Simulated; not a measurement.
## Angle-resolved view of the (100) face of hcp Tl (8-atom slab)

Wanted: the bands by layer, the work function or ionisation potential, and valence spectra of the (100) face of hcp Tl (8-atom slab).

Calculated with an electronic-structure code; DFT, PBE, plane-wave PAW, default files, scalar-relativistic, in the first sound run; inputs show where later runs differ.

Report form: the programs' logs are mostly left out.

## Step 1: The structure

It takes space group P6_3/mmc (No. 194, hexagonal). Conventional cell: a = 3.456 Å, b = 3.456 Å, c = 5.525 Å, α = 90.00°, β = 90.00°, γ = 120.00°. Tl has 12 Tl at 3.41 to 3.46 Å nearest.

## Step 2: The crystal that the slab is cut from

The crystal itself, as given and without relaxation, is the reference for what the surface changes.

The input, input.yaml:

```yaml
crystal:
  lattice:
    - [3.456, 0.0, 0.0]
    - [-1.728, 2.9929837955, 0.0]
    - [0.0, 0.0, 5.525]
  atoms:
    - { symbol: Tl, position: [0.6666666667, 0.3333333333, 0.75] }
    - { symbol: Tl, position: [0.3333333333, 0.6666666667, 0.25] }
kpoints:
  mp_grid: { grid: [12, 12, 8] }
scf:
  occupations: { method: fermi_dirac, width: 0.05 }
  n_extra_bands: 12
hamiltonian:
  xc: pbe
  pseudopotentials: { kind: paw }
output:
  forces: true
  stress: true
  efg: { contact_densities: true }
  dos:
    projected: true
    de: 0.05
    e_range: [-30, 12]
    nscf_kmesh: { grid: [18, 18, 10] }
```

Started as:

```console
$ dft run input.yaml --threads 4 --pin off --max-ram 12288MiB --backend cpu --events-out ev --progress --plain --runs-dir out
```

Wall time 5.7 s (4 threads of Arm Neoverse V2, shared host); peak memory 0.44 GiB.

Numbers from this step:

| Property | Result |
| --- | --- |
| free energy | -22888.2514 eV |
| energy at zero smearing | -22888.2480 eV |
| smearing term TS | 0.006942 eV |
| Fermi energy | 10.47 eV |
| symmetry operations | 24 |
| pressure | 3.203 GPa |
| zero of energy | Fermi level |
| share of occupied states in no projected shell | 0.0015 of the occupied states in the window |
| DOS at the Fermi level | 0.7535 states/eV/cell |

Maxima picked by a test of local sharpness, so broad peaks and shoulders can be missing; peaks within 0.45 eV of a curve's cut are left out. Valence peaks, by row:

| photon energy (eV) | binding energy (eV) | height (% of the maximum within 13 eV) | main shell | its share (%) |
| --- | --- | --- | --- | --- |
| 21.2 | 5.7 | 34.56 | Tl 6p | 67.56 |
| 21.2 | 4.3 | 37.79 | Tl 6s | 51.87 |
| 21.2 | 0.95 | 100 | Tl 6p | 95.94 |
| 100 | 11.45 | 100 | Tl 5d | 99.97 |
| 1487 | 11.45 | 100 | Tl 5d | 99.89 |
| 8048 | 11.45 | 100 | Tl 5d | 99.66 |
| 8048 | 4.25 | 4.4 | Tl 6s | 83.09 |

Recipe: projected DOS times atomic cross section and asymmetry factor (linear light, 0° from the polarisation), occupied states only, Fermi edge at 20 K, a Lorentzian width of 0.1 eV growing by 0.05 eV per eV of binding energy, and a resolution of 0.3 eV. Curves are cut 10 eV under the photon energy, above any shell that the free atom's threshold puts out of reach, or at the lower edge of the window: 10.3 eV at 21.2 eV, 13.4 eV at 100 eV, 13.4 eV at 1486.7 eV and 13.4 eV at 8047.8 eV. Matrix elements of the solid and inelastic losses aren't modelled, nor non-dipole terms, which matter above 3 keV.

How the area divides among the shells (%):

| shell | 21.2 eV | 100 eV | 1486.7 eV | 8047.8 eV |
| --- | --- | --- | --- | --- |
| Tl 6s | 19.1 | 0.5 | 2.4 | 7.3 |
| Tl 6p | 80.9 | 0.3 | 0.9 | 2.5 |
| Tl 5d | 0.0 | 99.2 | 96.7 | 90.2 |

At this lattice the functional leaves a pressure of 3.2 GPa, which widens the bands against the functional's own equilibrium. At the Fermi level the DOS is 0.75 states/eV a cell, and on the broadened curves Tl 6p holds 73 % of the total there.

## Step 3: Relaxation

System of this step: Tl. The cell holds 8 atoms: 8 Tl. Cell: a = 3.456 Å, b = 5.525 Å, c = 23.974 Å, α = 90.0°, β = 90.0°, γ = 90.0°. It derives from Tl. How the cell was made: stoichiometric; both faces alike. Regions: L1, 1 atom (1 Tl); L2, 1 atom (1 Tl); L3, 1 atom (1 Tl); mid, 2 atoms (2 Tl); rest, 3 atoms (3 Tl). Vacuum lies along c.

The cut or typed positions aren't at rest, and spectra shift with geometry, so the relaxation comes first. 2 atoms are held to stand for the bulk.

The input, input.yaml:

```yaml
crystal:
  lattice:
    - [3.456, 0.0, 0.0]
    - [0.0, 5.525, 0.0]
    - [0.0, 0.0, 23.9742739168]
  atoms:
    - { symbol: Tl, position: [0.5, 0.75, 0.728876043] }
    - { symbol: Tl, position: [0.5, 0.25, 0.645648391] }
    - { symbol: Tl, position: [1.0, 0.75, 0.604034565] }
    - { symbol: Tl, position: [1.0, 0.25, 0.520806913] }
    - { symbol: Tl, position: [0.5, 0.75, 0.479193087] }
    - { symbol: Tl, position: [0.5, 0.25, 0.395965435] }
    - { symbol: Tl, position: [1.0, 0.75, 0.354351609] }
    - { symbol: Tl, position: [1.0, 0.25, 0.271123957] }
kpoints:
  mp_grid: { grid: [10, 6, 1] }
scf:
  occupations: { method: fermi_dirac, width: 0.05 }
  n_extra_bands: 8
hamiltonian:
  xc: pbe
  pseudopotentials: { kind: paw }
output:
  forces: true
  write_potential: true
  volumetric_format: []
relax:
  f_tol: 0.03
  max_steps: 45
  constraints: [{ sites: [3, 4] }]
```

It took 31 s on 4 threads; peak memory 1.1 GiB.

The steps of the relaxation:

| step | energy less that of the first step (eV) | largest force component (eV/Å) |
| --- | --- | --- |
| 1 | 0.0000 | 0.3260 |
| 2 | -0.0801 | 0.1665 |
| 3 | -0.1116 | 0.0317 |
| 4 | -0.1132 | 0.0089 |

Forces are held to the 8 operations that the run works with; a distortion that breaks them can't arise in this run.

The atoms that moved most (Å):

| atom | dx | dy | dz | length |
| --- | --- | --- | --- | --- |
| Tl7 | 0.000 | 0.000 | -0.376 | 0.376 |
| Tl2 | 0.000 | 0.000 | 0.376 | 0.376 |
| Tl8 | 0.000 | 0.000 | -0.214 | 0.214 |
| Tl1 | 0.000 | 0.000 | 0.214 | 0.214 |
| Tl6 | 0.000 | 0.000 | -0.100 | 0.100 |
| Tl3 | 0.000 | 0.000 | 0.100 | 0.100 |

Numbers from this step:

* free energy: -91552.3677 eV
* energy at zero smearing: -91552.3478 eV
* smearing term TS: 0.03976 eV
* Fermi energy: 3.429 eV
* symmetry operations: 8
* work function, upper face: 3.556 eV
* work function, lower face: 3.556 eV

The relaxation ends 14 meV an atom lower, with a largest force component of 0.0089 eV/Å on the free atoms.

## Step 4: Bands by layer

The main run: bands along the zone's path, each state's share in the top and middle regions, the DOS and the planar potential.

The input, input.yaml:

```yaml
crystal:
  lattice:
    - [3.456, 0.0, 0.0]
    - [0.0, 5.525, 0.0]
    - [0.0, 0.0, 23.9742739168]
  atoms:
    - { symbol: Tl, position: [0.5, 0.75, 0.7378088636] }
    - { symbol: Tl, position: [0.5, 0.25, 0.6613314391] }
    - { symbol: Tl, position: [1.0, 0.75, 0.6082223439] }
    - { symbol: Tl, position: [1.0, 0.25, 0.520806913] }
    - { symbol: Tl, position: [0.5, 0.75, 0.479193087] }
    - { symbol: Tl, position: [0.5, 0.25, 0.3917776561] }
    - { symbol: Tl, position: [1.0, 0.75, 0.3386685609] }
    - { symbol: Tl, position: [1.0, 0.25, 0.2621911364] }
kpoints:
  mp_grid: { grid: [12, 8, 1] }
scf:
  occupations: { method: fermi_dirac, width: 0.05 }
  n_extra_bands: 16
hamiltonian:
  xc: pbe
  pseudopotentials: { kind: paw }
output:
  forces: true
  write_potential: true
  volumetric_format: []
  efg: { contact_densities: true }
  dos:
    projected: true
    de: 0.05
    e_range: [-30, 12]
    method: { smearing: { sigma: 0.15, scheme: gaussian } }
  eigenstates:
    kpoints:
      - [0.5, 0.0, 0.0]
      - [0.46428571, 0.0, 0.0]
      - [0.42857143, 0.0, 0.0]
      - [0.39285714, 0.0, 0.0]
      - [0.35714286, 0.0, 0.0]
      - [0.32142857, 0.0, 0.0]
      # [... 40 more points ...]
      - [0.5, 0.1, 0.0]
      - [0.5, 0.05, 0.0]
    e_range: [-8.0, 4.0]
    unfold:
      supercell_matrix: [[1, 0, 0], [0, 1, 0], [0, 0, 1]]
      layers:
        axis: 3
        edges: [0.095345, 0.365224, 0.396967, 0.603033, 0.634776, 0.904654]
```

Elapsed: 37 s, on 4 threads; peak memory 1.6 GiB.

This step gave:

| Item | Value |
| --- | --- |
| free energy | -91552.3032 eV |
| energy at zero smearing | -91552.2774 eV |
| smearing term TS | 0.05153 eV |
| Fermi energy | 3.458 eV |
| share of occupied states in no projected shell | 0.0014 of the occupied states in the window |
| DOS at the Fermi level | 6.243 states/eV/cell |
| work function, upper face | 3.554 eV |
| work function, lower face | 3.554 eV |

A(k,E), total over k along the path and E. Zero: Fermi level.

Values in eV⁻¹, 12 rows by 16 columns, each cell a mean:
```
2.8 3.6 3.3 2.6 1.7 1.7 1.5 1.5 1.5 2.6 2.5 0.6 1.1 1.0 3.1 3.6
3.4 3.7 2.8 3.1 3.0 2.3 1.7 1.7 1.7 2.1 3.3 2.5 2.5 3.3 3.1 3.4
4.8 3.2 3.3 2.0 1.5 1.4 1.5 0.9 0.5 0.5 2.5 2.8 1.1 0.5 1.0 3.6
1.9 2.8 2.4 1.7 1.7 2.1 2.1 1.6 1.7 1.9 2.5 2.9 1.9 2.4 3.2 2.3
2.8 2.2 1.7 1.7 1.8 2.0 1.5 0.8 0.7 1.3 1.9 3.6 3.3 3.6 2.9 3.1
0.4 0.3 0.5 1.2 1.5 1.2 1.1 1.8 1.8 1.0 0.2 0.8 3.1 2.3 1.6 0.5
0.4 0.3 0.2 0.2 0.4 0.2 0.1 0.2 0.2 0.1 0.1 0.2 0.3 0.4 0.3 0.4
2.6 2.7 1.9 0.8 0.5 0.2 0.1 0.1 0.1 0.1 0.2 0.4 0.4 1.1 2.6 2.5
1.5 1.5 1.7 2.3 2.6 2.0 0.6 0.2 0.2 0.6 1.8 2.9 5.5 3.6 1.7 1.6
1.9 1.1 1.3 1.2 1.2 1.9 2.2 1.9 1.9 1.7 2.0 3.4 2.3 3.4 3.1 2.2
1.9 1.2 0.5 1.0 1.1 1.2 2.2 1.9 1.9 2.3 2.9 1.6 0.2 0.3 1.0 1.9
0.4 1.4 1.1 0.6 0.3 0.4 1.0 2.2 2.3 2.8 1.6 0.2 0.1 0.1 0.1 0.1
```
Columns: k along the path (Å⁻¹) from 0 to 2.96 (not evenly spaced); rows upwards: E (eV) from -7.7 to 3.07.

A(k,E), top over k along the path and E. Zero: Fermi level.

Ten even steps from '0' (0.02 eV⁻¹) to '9' (1.83 eV⁻¹), each cell a mean:
```
634566422331122333641001111466
334543433223311000342022223543
146436666533321112245433367541
776444233322134443455334421157
765554221112210000035431000146
334352233342100000125620001434
122433211233432344433443346421
223332333114223321024455664222
543112222231100001321444444455
110001122222232233100045323311
000000011100011100000001221000
000000000000000000000000000000
000000000000000000000000000001
543210000000000000000000001455
234333211000000000000110156432
111212233320000000013357731111
001122111122110012322579731000
211121222232233332124541255422
531012211114421011444300002455
122100112222333444343100000001
012110000000123224421000000000
001212100001223443200000000000
```
Columns: k along the path (Å⁻¹) from 0 to 2.96 (not evenly spaced); rows upwards: E (eV) from -7.7 to 3.07.

A(k,E), middle over k along the path and E. Zero: Fermi level.

Values in eV⁻¹, 12 rows by 16 columns, each cell a mean:
```
0.94 1.29 0.89 0.64 0.29 0.34 0.50 0.43 0.50 1.10 0.72 0.21 0.44 0.38 1.17 1.21
1.34 1.21 0.87 0.83 0.69 0.62 0.45 0.59 0.51 0.70 1.25 0.78 0.79 0.98 0.95 1.39
1.65 0.98 1.09 0.68 0.50 0.35 0.50 0.31 0.15 0.15 0.66 0.71 0.26 0.14 0.34 1.19
0.88 1.11 0.89 0.61 0.52 0.67 0.62 0.36 0.38 0.45 0.88 0.80 0.48 0.64 1.12 1.01
1.03 0.94 0.68 0.52 0.63 0.77 0.56 0.22 0.20 0.50 0.83 1.52 0.95 1.21 1.05 1.19
0.13 0.11 0.25 0.60 0.60 0.54 0.46 0.71 0.71 0.38 0.08 0.38 1.49 1.11 0.73 0.15
0.09 0.10 0.08 0.11 0.21 0.08 0.05 0.06 0.06 0.04 0.04 0.08 0.13 0.15 0.11 0.09
0.67 1.06 0.91 0.42 0.23 0.11 0.04 0.03 0.03 0.04 0.07 0.18 0.18 0.35 0.63 0.56
0.67 0.47 0.59 1.01 1.17 0.89 0.28 0.09 0.09 0.24 0.73 1.16 2.12 1.40 0.78 0.76
0.82 0.40 0.34 0.28 0.28 0.63 0.80 0.76 0.73 0.67 0.60 1.04 0.81 1.26 1.21 0.88
0.66 0.38 0.15 0.26 0.29 0.32 0.68 0.49 0.56 0.66 0.89 0.71 0.08 0.11 0.37 0.72
0.16 0.49 0.34 0.23 0.10 0.13 0.40 0.78 0.62 1.04 0.77 0.08 0.03 0.03 0.04 0.05
```
Columns: k along the path (Å⁻¹) from 0 to 2.96 (not evenly spaced); rows upwards: E (eV) from -7.7 to 3.07.

Peaks of A(k,E) at the labelled points: for each region the eleven nearest the zero at most, each over 6 % of that point's highest, and the highest may be left out; weight and spread sum the levels within three half widths or 0.3 eV, so near peaks share levels. Peaks of the spectral function, the first 40 of 105 rows:

| point | weight on | E (eV) | A (1/eV) | weight near the peak | rms spread of levels (eV) |
| --- | --- | --- | --- | --- | --- |
| X | total | -6.06 | 5.315 | 4 | 0.138 |
| X | total | -5.82 | 5.326 | 4 | 0.138 |
| X | total | -4.22 | 4.549 | 2 | 0 |
| X | total | -3.56 | 4.528 | 2 | 0 |
| X | total | -1.1 | 4.6 | 2 | 0 |
| X | total | -0.48 | 4.713 | 2 | 0 |
| X | total | 0.48 | 5.03 | 2 | 0 |
| X | total | 1 | 6.145 | 6 | 0.183 |
| X | total | 1.3 | 7.61 | 6 | 0.183 |
| X | total | 2.66 | 5.213 | 4 | 0.16 |
| X | total | 2.96 | 5.156 | 4 | 0.16 |
| X | top | -6.06 | 1.333 | 0.97 | 0.138 |
| X | top | -5.82 | 1.248 | 0.97 | 0.138 |
| X | top | -4.22 | 0.772 | 0.316 | 0 |
| X | top | -3.56 | 1.632 | 0.745 | 0 |
| X | top | -1.1 | 1.612 | 0.732 | 0 |
| X | top | -0.48 | 0.681 | 0.253 | 0 |
| X | top | 0.48 | 1.136 | 0.437 | 0 |
| X | top | 1 | 1.761 | 1.563 | 0.163 |
| X | top | 1.26 | 2.173 | 1.563 | 0.163 |
| X | top | 2.66 | 1.578 | 1.138 | 0.159 |
| X | top | 2.96 | 1.356 | 1.138 | 0.159 |
| X | middle | -6.06 | 2.01 | 1.562 | 0.138 |
| X | middle | -5.82 | 2.142 | 1.562 | 0.138 |
| X | middle | -4.22 | 2.237 | 1.025 | 0 |
| X | middle | -3.56 | 0.621 | 0.228 | 0 |
| X | middle | -1.1 | 1.111 | 0.434 | 0 |
| X | middle | -0.48 | 2.738 | 1.226 | 0 |
| X | middle | 0.48 | 2 | 0.811 | 0 |
| X | middle | 1 | 1.919 | 2.147 | 0.194 |
| X | middle | 1.42 | 3.184 | 2.147 | 0.194 |
| X | middle | 2.66 | 1.649 | 1.312 | 0.16 |
| X | middle | 2.96 | 1.773 | 1.312 | 0.16 |
| Γ | total | -4.38 | 4.161 | 3 | 0.197 |
| Γ | total | -2.22 | 2.307 | 1 | 0 |
| Γ | total | -1.5 | 2.434 | 1 | 0 |
| Γ | total | -0.84 | 2.746 | 2 | 0.162 |
| Γ | total | -0.54 | 2.738 | 2 | 0.162 |
| Γ | total | 0.24 | 2.611 | 2 | 0.206 |
| Γ | total | 0.64 | 2.611 | 2 | 0.206 |

The DOS has structure finer than the step of the table below, so its rows give means over 1 eV, whole bins alone (the curve runs from -13.8 to 3.77 eV). Peaks (eV: height): total -11.5: 113; Tl 5d -11.5: 112; Tl 6p 0.0: 5.23, 1.3: 5.09, 2.1: 6.39, 3.6: 5.84; Tl 6s -7.1: 1.65, -5.3: 4.18, -4.2: 4.34, 0.0: 0.951.

Table of DOS by E, zero at the Fermi level; means over each step; values in states/eV/cell:

| E (eV) | total | Tl 5d | Tl 6p | Tl 6s |
| --- | --- | --- | --- | --- |
| -13 | 0 | 0 | 0 | 0 |
| -12 | 34.5 | 34.2 | 0.163 | 0.128 |
| -11 | 45.5 | 45.2 | 0.196 | 0.0675 |
| -10 | 0.0135 | 0 | 0.00175 | 0.0116 |
| -9 | 0.871 | 0.00820 | 0.254 | 0.607 |
| -8 | 1.82 | 0.0298 | 0.689 | 1.10 |
| -7 | 2.25 | 0.0468 | 0.840 | 1.35 |
| -6 | 3.62 | 0.0775 | 1.04 | 2.49 |
| -5 | 4.36 | 0.0846 | 0.796 | 3.47 |
| -4 | 3.04 | 0.0341 | 0.383 | 2.61 |
| -3 | 0.0375 | 1.5e-4 | 0.00425 | 0.0330 |
| -2 | 1.06 | 0.00616 | 0.976 | 0.0686 |
| -1 | 4.26 | 0.0424 | 3.76 | 0.409 |
| 0 | 5.12 | 0.0431 | 4.24 | 0.762 |
| 1 | 4.50 | 0.0368 | 3.74 | 0.628 |
| 2 | 5.47 | 0.0396 | 4.64 | 0.637 |
| 3 | 5.37 | 0.0300 | 4.35 | 0.476 |

This run's widths, added to any smearing of the DOS itself: Gaussian 0.45 eV, Lorentzian 0.1 eV plus 0.08 an eV of depth. Intensity against binding energy, zero at the Fermi level; values in % of the maximum within 13 eV:

| binding energy (eV) | 21.2 eV | 100 eV | 1486.7 eV | 9251.7 eV |
| --- | --- | --- | --- | --- |
| -1 | 2.04 | 0.219 | 0.238 | 0.304 |
| 0 | 64.0 | 0.463 | 0.874 | 2.28 |
| 1 | 94.7 | 0.608 | 1.18 | 3.09 |
| 2 | 22.6 | 0.437 | 0.591 | 1.11 |
| 3 | 4.93 | 0.502 | 0.614 | 1.02 |
| 4 | 24.2 | 0.894 | 1.70 | 4.64 |
| 5 | 36.6 | 1.26 | 2.31 | 6.15 |
| 6 | 36.2 | 1.51 | 2.33 | 5.32 |
| 7 | 27.3 | 1.90 | 2.44 | 4.34 |
| 8 | 20.4 | 2.90 | 3.31 | 4.70 |
| 9 | 9.73 | 5.46 | 5.74 | 6.49 |
| 10 | 2.62 | 15.2 | 15.6 | 15.8 |
| 11 | - | 72.9 | 74.9 | 75.1 |
| 12 | - | 65.6 | 63.7 | 63.6 |
| 13 | - | 13.9 | 13.5 | 13.5 |

Maxima picked by a test of local sharpness, so broad peaks and shoulders can be missing; peaks within 0.45 eV of a curve's cut are left out. Valence peaks, by row:

| photon energy (eV) | binding energy (eV) | height (% of the maximum within 13 eV) | main shell | its share (%) |
| --- | --- | --- | --- | --- |
| 21.2 | 5.35 | 38.51 | Tl 6p | 56.21 |
| 21.2 | 0.35 | 100 | Tl 6p | 96.59 |
| 100 | 11.45 | 100 | Tl 5d | 99.98 |
| 1487 | 11.45 | 100 | Tl 5d | 99.91 |
| 9252 | 11.45 | 100 | Tl 5d | 99.66 |

From the Fermi level. The planar mean, electrostatic potential by z:

| z (Å) | planar mean, electrostatic potential (eV) |
| --- | --- |
| 0.0 | 3.55 |
| 0.5 | 3.55 |
| 1.0 | 3.55 |
| 1.5 | 3.55 |
| 2.0 | 3.55 |
| 2.5 | 3.55 |
| 3.0 | 3.55 |
| 3.5 | 3.53 |
| 4.0 | 3.47 |
| 4.5 | 3.26 |
| 5.0 | 2.57 |
| 5.5 | -0.221 |
| 6.0 | -4.41 |
| 6.5 | -4.99 |
| 7.0 | -2.38 |
| 7.5 | -3.06 |
| 8.0 | -5.64 |
| 8.5 | -6.49 |
| 9.0 | -6.48 |
| 9.5 | -5.47 |
| 10.0 | -2.42 |
| 10.5 | 0.146 |
| 11.0 | -3.71 |
| 11.5 | -6.95 |
| 12.0 | -9.41 |
| 12.5 | -6.81 |
| 13.0 | -3.50 |
| 13.5 | 0.145 |
| 14.0 | -2.65 |
| 14.5 | -5.56 |
| 15.0 | -6.53 |
| 15.5 | -6.44 |
| 16.0 | -5.56 |
| 16.5 | -2.87 |
| 17.0 | -2.54 |
| 17.5 | -5.02 |
| 18.0 | -4.28 |
| 18.5 | 0.0412 |
| 19.0 | 2.63 |
| 19.5 | 3.28 |
| 20.0 | 3.47 |
| 20.5 | 3.53 |
| 21.0 | 3.55 |
| 21.5 | 3.55 |
| 22.0 | 3.55 |
| 22.5 | 3.55 |
| 23.0 | 3.55 |
| 23.5 | 3.55 |

Sums over each group's atoms; left-over states aren't shared out by site. Site centres, by row:

| group | element | shell | occupied states | centre of occupied part (eV) | centre up to the window's top (eV) |
| --- | --- | --- | --- | --- | --- |
| layer 1 | Tl | 6s | 1.684 | -5.614 | -4.826 |
| layer 1 | Tl | 6p | 1.266 | -2.517 | 0.6318 |
| layer 1 | Tl | 5d | 9.981 | -11.58 | -11.56 |
| layer 2 | Tl | 6s | 1.569 | -5.555 | -4.294 |
| layer 2 | Tl | 6p | 1.44 | -3.14 | -0.2366 |
| layer 2 | Tl | 5d | 9.973 | -11.43 | -11.4 |
| layer 3 | Tl | 6s | 1.555 | -5.34 | -4.164 |
| layer 3 | Tl | 6p | 1.498 | -3.354 | -0.3819 |
| layer 3 | Tl | 5d | 9.97 | -11.29 | -11.26 |
| middle | Tl | 6s | 3.104 | -5.403 | -4.22 |
| middle | Tl | 6p | 2.918 | -3.431 | -0.4102 |
| middle | Tl | 5d | 19.94 | -11.36 | -11.34 |
| other layers | Tl | 6s | 4.809 | -5.506 | -4.428 |
| other layers | Tl | 6p | 4.203 | -3.029 | 0.06243 |
| other layers | Tl | 5d | 29.92 | -11.43 | -11.41 |

The spectra weight each projected shell by its atomic cross section (Dirac–Hartree–Slater) and angular factor, for linear light with the analyser at 0° from the polarisation. Broadening, on top of any smearing of the DOS itself: a Gaussian of 0.45 eV and a Lorentzian of 0.1 eV plus 0.08 times the binding energy (full widths), Fermi edge at 300 K. Each atom is damped by exp[−depth/(λ cos θ)], θ = 30° from the normal, λ from the universal curve. Curves are cut 10 eV under the photon energy, above any shell that the free atom's threshold puts out of reach, or at the lower edge of the window: 10.3 eV at 21.2 eV, 13.8 eV at 100 eV, 13.8 eV at 1486.7 eV and 13.8 eV at 9251.7 eV. Dipole terms alone, which is rough above 3 keV; no background, satellites or final-state effects.

How the area divides among the shells (%):

| shell | 21.2 eV | 100 eV | 1486.7 eV | 9251.7 eV |
| --- | --- | --- | --- | --- |
| Tl 6s | 20.3 | 0.6 | 2.5 | 8.8 |
| Tl 6p | 79.7 | 0.3 | 0.9 | 2.7 |
| Tl 5d | 0.0 | 99.2 | 96.6 | 88.4 |

Regions along c: top from 15.2 to 21.7 Å, middle from 9.5 to 14.5 Å.

States with weight above 0.08 nearest the zero at X of the zone, within the window kept, -8.0 to 3.1 eV (levels that the program groups as degenerate share a row):

| E (eV) | weight, total | weight, top | weight, middle |
| --- | --- | --- | --- |
| -4.22 | 2.00 | 0.32 | 1.02 |
| -3.55 | 2.00 | 0.74 | 0.23 |
| -1.11 | 2.00 | 0.73 | 0.43 |
| -0.48 | 2.00 | 0.25 | 1.23 |
| 0.48 | 2.00 | 0.44 | 0.81 |
| 0.98 | 2.00 | 0.58 | 0.62 |
| 1.27 | 2.00 | 0.76 | 0.27 |
| 1.43 | 2.00 | 0.22 | 1.26 |
| 2.65 | 2.00 | 0.63 | 0.61 |
| 2.97 | 2.00 | 0.51 | 0.70 |

States with weight above 0.08 nearest the zero at Γ of the zone, within the window kept, -8.0 to 3.1 eV (levels that the program groups as degenerate share a row):

| E (eV) | weight, total | weight, top | weight, middle |
| --- | --- | --- | --- |
| -2.23 | 1.00 | 0.13 | 0.61 |
| -1.50 | 1.00 | 0.32 | 0.17 |
| -0.85 | 1.00 | 0.27 | 0.39 |
| -0.53 | 1.00 | 0.28 | 0.40 |
| 0.24 | 1.00 | 0.33 | 0.23 |
| 0.65 | 1.00 | 0.26 | 0.43 |
| 1.50 | 1.00 | 0.32 | 0.26 |
| 1.79 | 1.00 | 0.34 | 0.22 |
| 1.92 | 1.00 | 0.31 | 0.19 |
| 2.27 | 1.00 | 0.32 | 0.20 |

States with weight above 0.08 nearest the zero at Y of the zone, within the window kept, -8.0 to 3.1 eV (levels that the program groups as degenerate share a row):

| E (eV) | weight, total | weight, top | weight, middle |
| --- | --- | --- | --- |
| -7.44 | 2.00 | 0.61 | 0.48 |
| -6.66 | 2.00 | 0.63 | 0.57 |
| -5.47 | 2.00 | 0.47 | 0.78 |
| -1.78 | 2.00 | 0.48 | 0.81 |
| -0.36 | 2.00 | 0.69 | 0.44 |
| 1.47 | 2.00 | 0.64 | 0.60 |
| 3.02 | 2.00 | 0.54 | 0.66 |

States with weight above 0.08 nearest the zero at S of the zone, within the window kept, -8.0 to 3.1 eV (levels that the program groups as degenerate share a row):

| E (eV) | weight, total | weight, top | weight, middle |
| --- | --- | --- | --- |
| -4.99 | 2.00 | 0.75 | 0.45 |
| -4.87 | 2.00 | 0.41 | 0.68 |
| -4.74 | 2.00 | 0.24 | 1.48 |
| -4.72 | 2.00 | 0.58 | 0.40 |
| -1.64 | 2.00 | 0.30 | 1.34 |
| -1.58 | 2.00 | 0.46 | 0.62 |
| -0.87 | 2.00 | 0.56 | 0.42 |
| -0.39 | 2.00 | 0.74 | 0.45 |
| 1.39 | 2.00 | 0.65 | 0.35 |
| 2.15 | 2.00 | 0.52 | 0.89 |

The largest force component on a free atom is 0.063 eV/Å, so the geometry isn't quite at rest for these settings. At the Fermi level the DOS is 6.24 states/eV a cell, and on the broadened curves Tl 6p holds 82 % of the total there.

(Continued in part 2 of 2.)

[Logs are printed without paths, hosts, clocks, repeated set-up lines and the standing remarks that a program may print on its own settings, such as how far it seeks lower states.]

[Hosts, paths, dates, database ids (printed as entryN), source tags and the programs' standing remarks are cut or masked in the printed files.]

[Maps of the electrostatic potential energy from the program leave out the sawtooth potential of an applied field or a dipole correction, so their vacuum need not be flat; work functions include it.]
